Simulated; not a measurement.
# Preparing GaN (P6_3mc) as a host crystal, part 3 of 3

Aim: the runs on the perfect crystal GaN (P6_3mc) that a defect calculation needs first.

Plane-wave PAW DFT, r2SCAN; single point of the host's primitive cell on a dense mesh; PAW set soft_1 (the session's first sound run).

So far: The structure; Primitive cell on a dense mesh; Self-consistent run; Defect free supercell relaxed from its symmetric sites.

**5. Defect free supercell relaxed from displaced atoms**

This step: plane-wave PAW DFT, r2SCAN; relaxation of the defect-free supercell from random displacements, a test of the host's stability; PAW set soft_1.

pristine.rattled/input.yaml reads:

```yaml
crystal:
  lattice:
    - [9.2633231052, 0.0, 0.0]
    - [-4.6316615526, 8.0222731326, 0.0]
    - [0.0, 0.0, 10.0566333324]
  atoms:
    - { symbol: Ga, position: [0.2222222222, 0.1111111111, 0.249553118] }
    - { symbol: Ga, position: [0.1111111111, 0.2222222222, 0.499553118] }
    - { symbol: "N", position: [0.2222222222, 0.1111111111, 0.437946882] }
    - { symbol: "N", position: [0.1111111111, 0.2222222222, 0.187946882] }
    - { symbol: Ga, position: [0.2222222222, 0.1111111111, 0.749553118] }
    - { symbol: Ga, position: [0.1111111111, 0.2222222222, 0.999553118] }
    - { symbol: "N", position: [0.2222222222, 0.1111111111, 0.937946882] }
    - { symbol: "N", position: [0.1111111111, 0.2222222222, 0.687946882] }
    - { symbol: Ga, position: [0.2222222222, 0.4444444444, 0.249553118] }
    - { symbol: Ga, position: [0.1111111111, 0.5555555556, 0.499553118] }
    - { symbol: "N", position: [0.2222222222, 0.4444444444, 0.437946882] }
    - { symbol: "N", position: [0.1111111111, 0.5555555556, 0.187946882] }
    - { symbol: Ga, position: [0.2222222222, 0.4444444444, 0.749553118] }
    - { symbol: Ga, position: [0.1111111111, 0.5555555556, 0.999553118] }
    - { symbol: "N", position: [0.2222222222, 0.4444444444, 0.937946882] }
    - { symbol: "N", position: [0.1111111111, 0.5555555556, 0.687946882] }
    - { symbol: Ga, position: [0.2222222222, 0.7777777778, 0.249553118] }
    - { symbol: Ga, position: [0.1111111111, 0.8888888889, 0.499553118] }
    - { symbol: "N", position: [0.2222222222, 0.7777777778, 0.437946882] }
    - { symbol: "N", position: [0.1111111111, 0.8888888889, 0.187946882] }
    - { symbol: Ga, position: [0.2222222222, 0.7777777778, 0.749553118] }
    - { symbol: Ga, position: [0.1111111111, 0.8888888889, 0.999553118] }
    - { symbol: "N", position: [0.2222222222, 0.7777777778, 0.937946882] }
    - { symbol: "N", position: [0.1111111111, 0.8888888889, 0.687946882] }
    - { symbol: Ga, position: [0.5555555556, 0.1111111111, 0.249553118] }
    - { symbol: Ga, position: [0.4444444444, 0.2222222222, 0.499553118] }
    - { symbol: "N", position: [0.5555555556, 0.1111111111, 0.437946882] }
    - { symbol: "N", position: [0.4444444444, 0.2222222222, 0.187946882] }
    - { symbol: Ga, position: [0.5555555556, 0.1111111111, 0.749553118] }
    - { symbol: Ga, position: [0.4444444444, 0.2222222222, 0.999553118] }
    - { symbol: "N", position: [0.5555555556, 0.1111111111, 0.937946882] }
    - { symbol: "N", position: [0.4444444444, 0.2222222222, 0.687946882] }
    - { symbol: Ga, position: [0.5555555556, 0.4444444444, 0.249553118] }
    - { symbol: Ga, position: [0.4444444444, 0.5555555556, 0.499553118] }
    - { symbol: "N", position: [0.5555555556, 0.4444444444, 0.437946882] }
    - { symbol: "N", position: [0.4444444444, 0.5555555556, 0.187946882] }
    - { symbol: Ga, position: [0.5555555556, 0.4444444444, 0.749553118] }
    - { symbol: Ga, position: [0.4444444444, 0.5555555556, 0.999553118] }
    - { symbol: "N", position: [0.5555555556, 0.4444444444, 0.937946882] }
    - { symbol: "N", position: [0.4444444444, 0.5555555556, 0.687946882] }
    - { symbol: Ga, position: [0.5555555556, 0.7777777778, 0.249553118] }
    - { symbol: Ga, position: [0.4444444444, 0.8888888889, 0.499553118] }
    - { symbol: "N", position: [0.5555555556, 0.7777777778, 0.437946882] }
    - { symbol: "N", position: [0.4444444444, 0.8888888889, 0.187946882] }
    - { symbol: Ga, position: [0.5555555556, 0.7777777778, 0.749553118] }
    - { symbol: Ga, position: [0.4444444444, 0.8888888889, 0.999553118] }
    - { symbol: "N", position: [0.5555555556, 0.7777777778, 0.937946882] }
    - { symbol: "N", position: [0.4444444444, 0.8888888889, 0.687946882] }
    - { symbol: Ga, position: [0.8888888889, 0.1111111111, 0.249553118] }
    - { symbol: Ga, position: [0.7777777778, 0.2222222222, 0.499553118] }
    - { symbol: "N", position: [0.8888888889, 0.1111111111, 0.437946882] }
    - { symbol: "N", position: [0.7777777778, 0.2222222222, 0.187946882] }
    - { symbol: Ga, position: [0.8888888889, 0.1111111111, 0.749553118] }
    - { symbol: Ga, position: [0.7777777778, 0.2222222222, 0.999553118] }
    - { symbol: "N", position: [0.8888888889, 0.1111111111, 0.937946882] }
    - { symbol: "N", position: [0.7777777778, 0.2222222222, 0.687946882] }
    - { symbol: Ga, position: [0.8888888889, 0.4444444444, 0.249553118] }
    - { symbol: Ga, position: [0.7777777778, 0.5555555556, 0.499553118] }
    - { symbol: "N", position: [0.8888888889, 0.4444444444, 0.437946882] }
    - { symbol: "N", position: [0.7777777778, 0.5555555556, 0.187946882] }
    - { symbol: Ga, position: [0.8888888889, 0.4444444444, 0.749553118] }
    - { symbol: Ga, position: [0.7777777778, 0.5555555556, 0.999553118] }
    - { symbol: "N", position: [0.8888888889, 0.4444444444, 0.937946882] }
    - { symbol: "N", position: [0.7777777778, 0.5555555556, 0.687946882] }
    - { symbol: Ga, position: [0.8888888889, 0.7777777778, 0.249553118] }
    - { symbol: Ga, position: [0.7777777778, 0.8888888889, 0.499553118] }
    - { symbol: "N", position: [0.8888888889, 0.7777777778, 0.437946882] }
    - { symbol: "N", position: [0.7777777778, 0.8888888889, 0.187946882] }
    - { symbol: Ga, position: [0.8888888889, 0.7777777778, 0.749553118] }
    - { symbol: Ga, position: [0.7777777778, 0.8888888889, 0.999553118] }
    - { symbol: "N", position: [0.8888888889, 0.7777777778, 0.937946882] }
    - { symbol: "N", position: [0.7777777778, 0.8888888889, 0.687946882] }
basis:
  ecutwfc: 500
  xc_grid: 2
hamiltonian:
  xc: r2scan
  pseudopotentials: { kind: paw, paw: { folder: soft_1 } }
kpoints:
  mp_grid: { grid: [1, 1, 1], shift: [0.25, 0.25, 0.25] }
scf:
  occupations: { method: fermi_dirac, width: 0.01 }
  max_iter: 80
output:
  forces: true
relax:
  f_tol: 0.01
  max_steps: 120
  random_displacement: { amplitude: 0.08, seed: 9303 }
checkpoint:
  write: "../pristine.rattled.run"
  compress: false
  write_wavefunctions: false
  write_every: 100000
```

Command:

```console
dft run input.yaml --threads 8 --pin off --max-ram 15073MiB --backend cpu --events-out ev --progress --plain --runs-dir out
```

Numbers of over 12 decimals in the logs are rounded to 6 here.

Output:

```text
[...]
Crystal: 72 atoms, lattice volume = 747.338 Å³
Basis set: ecut = 500 eV, 18937 PW (Γ), exchange–correlation on 144×144×150 points (8 copies of the dense FFT grid, shifted against one another)
Bands: 396, of which v1, the nominal top of the filled ones, is band 324 counted from 1 (323 counted from 0)
Symmetry: 1 space group operations
k-points: 1
[...]
SCF iter   1: F=—  HF=-150361.846277 eV  |F-HF|=—  |Δ(HF+E_count)|=         —  Δρ=1.28e-1  dr2=1.02e2  dr2_τ=1.34e1  ethr=3.10e-3  ⟨swp⟩=7.0  Hψ=1502  notcnv=0
[...]
SCF iter  10: F=-150341.594351 eV  HF=-150341.594351 eV  |F-HF|=3.97e-7  |Δ(HF+E_count)|=   5.39e-7  Δρ=9.55e-6  dr2=4.57e-7  dr2_τ=2.20e-8  ethr=3.86e-10  ⟨swp⟩=4.0  Hψ=1208  notcnv=0
SCF 1 converged in 10 iterations: F = -150341.594351 eV  dr2 = 4.57e-7
[...]
relax step   1: F+E_penalty+E_count = -150341.59435052 eV  Δ(F+E_penalty+E_count) = +0.000e0 eV  max|allowed force component| = 3.407e0 eV/Å  Δτ_max = 0.0000 Å  (10 SCF iters, dr2 threshold 2.50e-6 eV, accepted)
[...]
relax step   2: F+E_penalty+E_count = -150345.76673887 eV  Δ(F+E_penalty+E_count) = -4.172e0 eV  max|allowed force component| = 1.787e0 eV/Å  Δτ_max = 0.0704 Å  (6 SCF iters, dr2 threshold 1.00e-4 eV, accepted)
relax step   3: F+E_penalty+E_count = -150347.26015466 eV  Δ(F+E_penalty+E_count) = -1.493e0 eV  max|allowed force component| = 2.599e-2 eV/Å  Δτ_max = 0.0630 Å  (6 SCF iters, dr2 threshold 1.00e-4 eV, accepted)
relax step   4: F+E_penalty+E_count = -150347.26017510 eV  Δ(F+E_penalty+E_count) = -2.044e-5 eV  max|allowed force component| = 2.598e-2 eV/Å  Δτ_max = 0.0000 Å  (5 SCF iters, accepted)
relax step   5: F+E_penalty+E_count = -150347.25985715 eV  Δ(F+E_penalty+E_count) = +3.180e-4 eV  max|allowed force component| = 3.201e-2 eV/Å  Δτ_max = 0.0031 Å  (5 SCF iters, rejected (line search))
SCF iter   1: F=—  HF=-150347.259426 eV  |F-HF|=—  |Δ(HF+E_count)|=         —  Δρ=8.69e-4  dr2=1.87e-3  dr2_τ=6.42e-3  ethr=2.83e-6  ⟨swp⟩=3.0  Hψ=774  notcnv=0  defer=46
[...]
SCF iter   6: F=-150347.260629 eV  HF=-150347.260629 eV  |F-HF|=1.02e-8  |Δ(HF+E_count)|=   1.63e-7  Δρ=2.34e-6  dr2=2.55e-8  dr2_τ=2.16e-9  ethr=1.54e-11  ⟨swp⟩=4.0  Hψ=1346  notcnv=0
SCF 6 converged in 6 iterations: F = -150347.260629 eV  dr2 = 2.55e-8
relax step   6: F+E_penalty+E_count = -150347.26062889 eV  Δ(F+E_penalty+E_count) = -4.538e-4 eV  max|allowed force component| = 7.704e-3 eV/Å  Δτ_max = 0.0016 Å  (6 SCF iters, accepted)
[...]
SCF iter   2: F=-150347.260629 eV  HF=-150347.260629 eV  |F-HF|=1.09e-8  |Δ(HF+E_count)|=   1.50e-8  Δρ=1.37e-6  dr2=8.25e-9  dr2_τ=3.17e-10  ethr=3.93e-12  ⟨swp⟩=3.0  Hψ=1047  notcnv=0
SCF 7 converged in 2 iterations: F = -150347.260629 eV  dr2 = 8.25e-9
SCF converged after 2 iterations
Free energy (F): -150347.260629 eV
[...]
Internal energy: -150347.260629 eV  (E = F + TS)
E sigma→0 (E₀):  -150347.260629 eV
Fermi energy:    12.956697 eV
[...]
--- Forces (eV/Å), atoms counted from 1 ---
  atom   1  Ga    -0.00173742     0.00186161     0.00132545
  atom   2  Ga    -0.00180954     0.00612752     0.00004913
  atom   3  N     -0.00462214     0.00216334     0.00155763
  atom   4  N      0.00533462     0.00147495    -0.00006028
  atom   5  Ga     0.00245207    -0.00474163    -0.00115205
  atom   6  Ga    -0.00418839     0.00097146    -0.00190228
  atom   7  N     -0.00303759     0.00210950    -0.00082062
  atom   8  N      0.00259314    -0.00298412     0.00165217
  atom   9  Ga    -0.00030269     0.00114458    -0.00067148
  atom  10  Ga    -0.00697443     0.00359448     0.00314518
  atom  11  N     -0.00666771     0.00200375    -0.00233567
  atom  12  N      0.00170910     0.00033819    -0.00162762
  atom  13  Ga     0.00405006    -0.00278232     0.00088734
  atom  14  Ga    -0.00025299     0.00378030     0.00014859
  atom  15  N     -0.00513338     0.00106052     0.00475135
  atom  16  N      0.00557084    -0.00302442     0.00142854
  atom  17  Ga     0.00249635     0.00213091     0.00153367
  atom  18  Ga    -0.00601982     0.00128889    -0.00088754
  atom  19  N     -0.00127583     0.00337622    -0.00152338
  atom  20  N      0.00272366    -0.00089923     0.00070563
  atom  21  Ga     0.00604941    -0.00069795    -0.00409686
  atom  22  Ga    -0.00213159     0.00218811    -0.00035349
  atom  23  N     -0.00517442     0.00138260     0.00204970
  atom  24  N      0.00590980    -0.00448004     0.00082295
  atom  25  Ga     0.00207373    -0.00210105    -0.00304266
  atom  26  Ga     0.00012710    -0.00238844    -0.00214505
  atom  27  N     -0.00291466     0.00183532    -0.00111863
  atom  28  N      0.00451588    -0.00650993    -0.00018463
  atom  29  Ga     0.00221232     0.00004434     0.00298330
  atom  30  Ga    -0.00341513     0.00238026     0.00024048
  atom  31  N     -0.00188107     0.00270291     0.00374401
  atom  32  N      0.00207168    -0.00076862     0.00038323
  atom  33  Ga     0.00089438    -0.00254723     0.00089041
  atom  34  Ga    -0.00439927     0.00222001    -0.00234925
  atom  35  N     -0.00775872     0.00104216     0.00189484
  atom  36  N      0.00582635    -0.00180118     0.00128727
  atom  37  Ga     0.00522383    -0.00295412    -0.00525302
  atom  38  Ga    -0.00083127     0.00111302    -0.00323179
  atom  39  N     -0.00538261     0.00236649    -0.00166051
  atom  40  N      0.00095840     0.00009782     0.00259517
[...]
atom  61  Ga     0.00276607     0.00094313     0.00199115
  atom  62  Ga    -0.00676142    -0.00031936     0.00202934
  atom  63  N     -0.00592653     0.00136587     0.00112789
  atom  64  N      0.00543941     0.00043062     0.00133912
  atom  65  Ga     0.00451637    -0.00157416    -0.00298447
  atom  66  Ga    -0.00009376    -0.00089501    -0.00362593
  atom  67  N     -0.00250829    -0.00080594     0.00024124
  atom  68  N      0.00439431     0.00102359     0.00021730
  atom  69  Ga     0.00150348     0.00028131     0.00039748
  atom  70  Ga    -0.00144925     0.00071979    -0.00161713
  atom  71  N     -0.00335599     0.00480638     0.00296300
  atom  72  N      0.00566770    -0.00133868     0.00493475
  max |Σ_I F_I| component: 1.62e-2 eV/Å
--- Relaxed structure (6 steps of the walk, 5 accepted, 0 SCFs on fresh bases) ---
  F+E_penalty+E_count = -150347.26062889 eV   max|allowed force component| = 7.704e-3 eV/Å
  atoms:
    - { symbol: Ga, position: [0.222001, 0.109307, 0.249847] }
    - { symbol: Ga, position: [0.110494, 0.220724, 0.499860] }
    - { symbol: N, position: [0.221674, 0.109707, 0.438130] }
    - { symbol: N, position: [0.110792, 0.220348, 0.188162] }
    - { symbol: Ga, position: [0.221962, 0.109442, 0.749902] }
    - { symbol: Ga, position: [0.110547, 0.220804, 0.999890] }
    - { symbol: N, position: [0.221638, 0.109688, 0.938179] }
    - { symbol: N, position: [0.110811, 0.220475, 0.688133] }
    - { symbol: Ga, position: [0.221952, 0.442575, 0.249909] }
    - { symbol: Ga, position: [0.110581, 0.554084, 0.499840] }
    - { symbol: N, position: [0.221697, 0.442979, 0.438188] }
    - { symbol: N, position: [0.110837, 0.553674, 0.188166] }
    - { symbol: Ga, position: [0.221912, 0.442730, 0.749829] }
    - { symbol: Ga, position: [0.110514, 0.554064, 0.999878] }
    - { symbol: N, position: [0.221649, 0.443007, 0.938107] }
    - { symbol: N, position: [0.110773, 0.553805, 0.688121] }
    - { symbol: Ga, position: [0.221880, 0.775925, 0.249844] }
    - { symbol: Ga, position: [0.110578, 0.887505, 0.499888] }
    - { symbol: N, position: [0.221548, 0.776300, 0.438131] }
    - { symbol: N, position: [0.110810, 0.887073, 0.188138] }
    - { symbol: Ga, position: [0.221813, 0.776015, 0.749916] }
    - { symbol: Ga, position: [0.110499, 0.887445, 0.999863] }
    - { symbol: N, position: [0.221608, 0.776319, 0.938184] }
    - { symbol: N, position: [0.110795, 0.887201, 0.688162] }
    - { symbol: Ga, position: [0.555289, 0.109426, 0.249929] }
    - { symbol: Ga, position: [0.443893, 0.220941, 0.499896] }
    - { symbol: N, position: [0.554914, 0.109723, 0.438200] }
    - { symbol: N, position: [0.444226, 0.220554, 0.188151] }
    - { symbol: Ga, position: [0.555202, 0.109305, 0.749817] }
    - { symbol: Ga, position: [0.443889, 0.220805, 0.999876] }
    - { symbol: N, position: [0.554919, 0.109658, 0.938100] }
    - { symbol: N, position: [0.444172, 0.220515, 0.688167] }
    - { symbol: Ga, position: [0.555374, 0.442800, 0.249837] }
    - { symbol: Ga, position: [0.443940, 0.554152, 0.499897] }
    - { symbol: N, position: [0.555089, 0.443125, 0.438117] }
    - { symbol: N, position: [0.444150, 0.553816, 0.188161] }
    - { symbol: Ga, position: [0.555263, 0.442736, 0.749967] }
    - { symbol: Ga, position: [0.443856, 0.554148, 0.999900] }
    - { symbol: N, position: [0.555010, 0.443055, 0.938228] }
    - { symbol: N, position: [0.444158, 0.553788, 0.688156] }
    - { symbol: Ga, position: [0.555205, 0.776047, 0.249921] }
    - { symbol: Ga, position: [0.443772, 0.887468, 0.499857] }
    - { symbol: N, position: [0.554909, 0.776377, 0.438183] }
    - { symbol: N, position: [0.444145, 0.887193, 0.188188] }
    - { symbol: Ga, position: [0.555167, 0.776036, 0.749884] }
    - { symbol: Ga, position: [0.443858, 0.887486, 0.999922] }
    - { symbol: N, position: [0.554924, 0.776352, 0.938135] }
    - { symbol: N, position: [0.444009, 0.887059, 0.688119] }
    - { symbol: Ga, position: [0.888566, 0.109299, 0.249857] }
    - { symbol: Ga, position: [0.777153, 0.220830, 0.499893] }
    - { symbol: N, position: [0.888274, 0.109761, 0.438142] }
    - { symbol: N, position: [0.777482, 0.220432, 0.188131] }
    - { symbol: Ga, position: [0.888605, 0.109339, 0.749893] }
    - { symbol: Ga, position: [0.777147, 0.220749, 0.999846] }
    - { symbol: N, position: [0.888302, 0.109669, 0.938162] }
    - { symbol: N, position: [0.777445, 0.220397, 0.688159] }
    - { symbol: Ga, position: [0.888609, 0.442652, 0.249897] }
    - { symbol: Ga, position: [0.777295, 0.554251, 0.499892] }
    - { symbol: N, position: [0.888320, 0.443060, 0.438173] }
    - { symbol: N, position: [0.777605, 0.553841, 0.188147] }
    - { symbol: Ga, position: [0.888551, 0.442643, 0.749836] }
    - { symbol: Ga, position: [0.777296, 0.554160, 0.999863] }
    - { symbol: N, position: [0.888307, 0.442981, 0.938123] }
    - { symbol: N, position: [0.777450, 0.553775, 0.688158] }
    - { symbol: Ga, position: [0.888607, 0.776059, 0.249920] }
    - { symbol: Ga, position: [0.777151, 0.887550, 0.499895] }
    - { symbol: N, position: [0.888316, 0.776484, 0.438190] }
    - { symbol: N, position: [0.777410, 0.887051, 0.188155] }
    - { symbol: Ga, position: [0.888551, 0.776033, 0.749837] }
    - { symbol: Ga, position: [0.777160, 0.887438, 0.999877] }
    - { symbol: N, position: [0.888272, 0.776348, 0.938114] }
    - { symbol: N, position: [0.777395, 0.887112, 0.688142] }
```

Wall time 85 s (8 threads of Arm Neoverse V1, shared host); peak memory 2.4 GiB; 11 min of CPU time.

Step by step:

```csv
step,energy less that of the first step (eV),largest force component (eV/Å)
1,0.0000,3.4073
2,-4.1724,1.7869
3,-5.6658,0.0260
4,-5.6658,0.0260
5,-5.6655,0.0320
6,-5.6663,0.0077
```

Relaxation step 5 was tried and not accepted.

The relaxation ends 79 meV an atom lower than the displaced start, with a largest force component of 0.0077 eV/Å.

**6. Results**

* supercell relaxed in its symmetry less the displaced and relaxed one: 0.000 eV
* energy an atom at one point at (¼, ¼, ¼) less that on the dense mesh: -0.024 eV

Step 5: The energy fell by 5.666 eV from the randomly displaced start; the atoms end within 0.005 Å of the sites as typed, once the mean shift is taken out. The displaced cell ends within 0.01 eV of the symmetric one relaxed in its symmetry, so no lower structure shows in this supercell. All at zero temperature.

[Logs are printed without paths, hosts, clocks, repeated set-up lines and the standing remarks that a program may print on its own settings, such as how far it seeks lower states.]

[Hosts, paths, dates, database ids (printed as entryN), source tags and the programs' standing remarks are cut or masked in the printed files.]

[Runs of the host that timed out are not shown.]

[For some hosts the program warned that the k-mesh of the response run may be too coarse for force constants and the static dielectric constant; such warnings are not always shown.]

[The program warned that the k-mesh of a response run behind this text may be too coarse: force constants, and the static dielectric constant and all else formed from them, are not shown converged.]
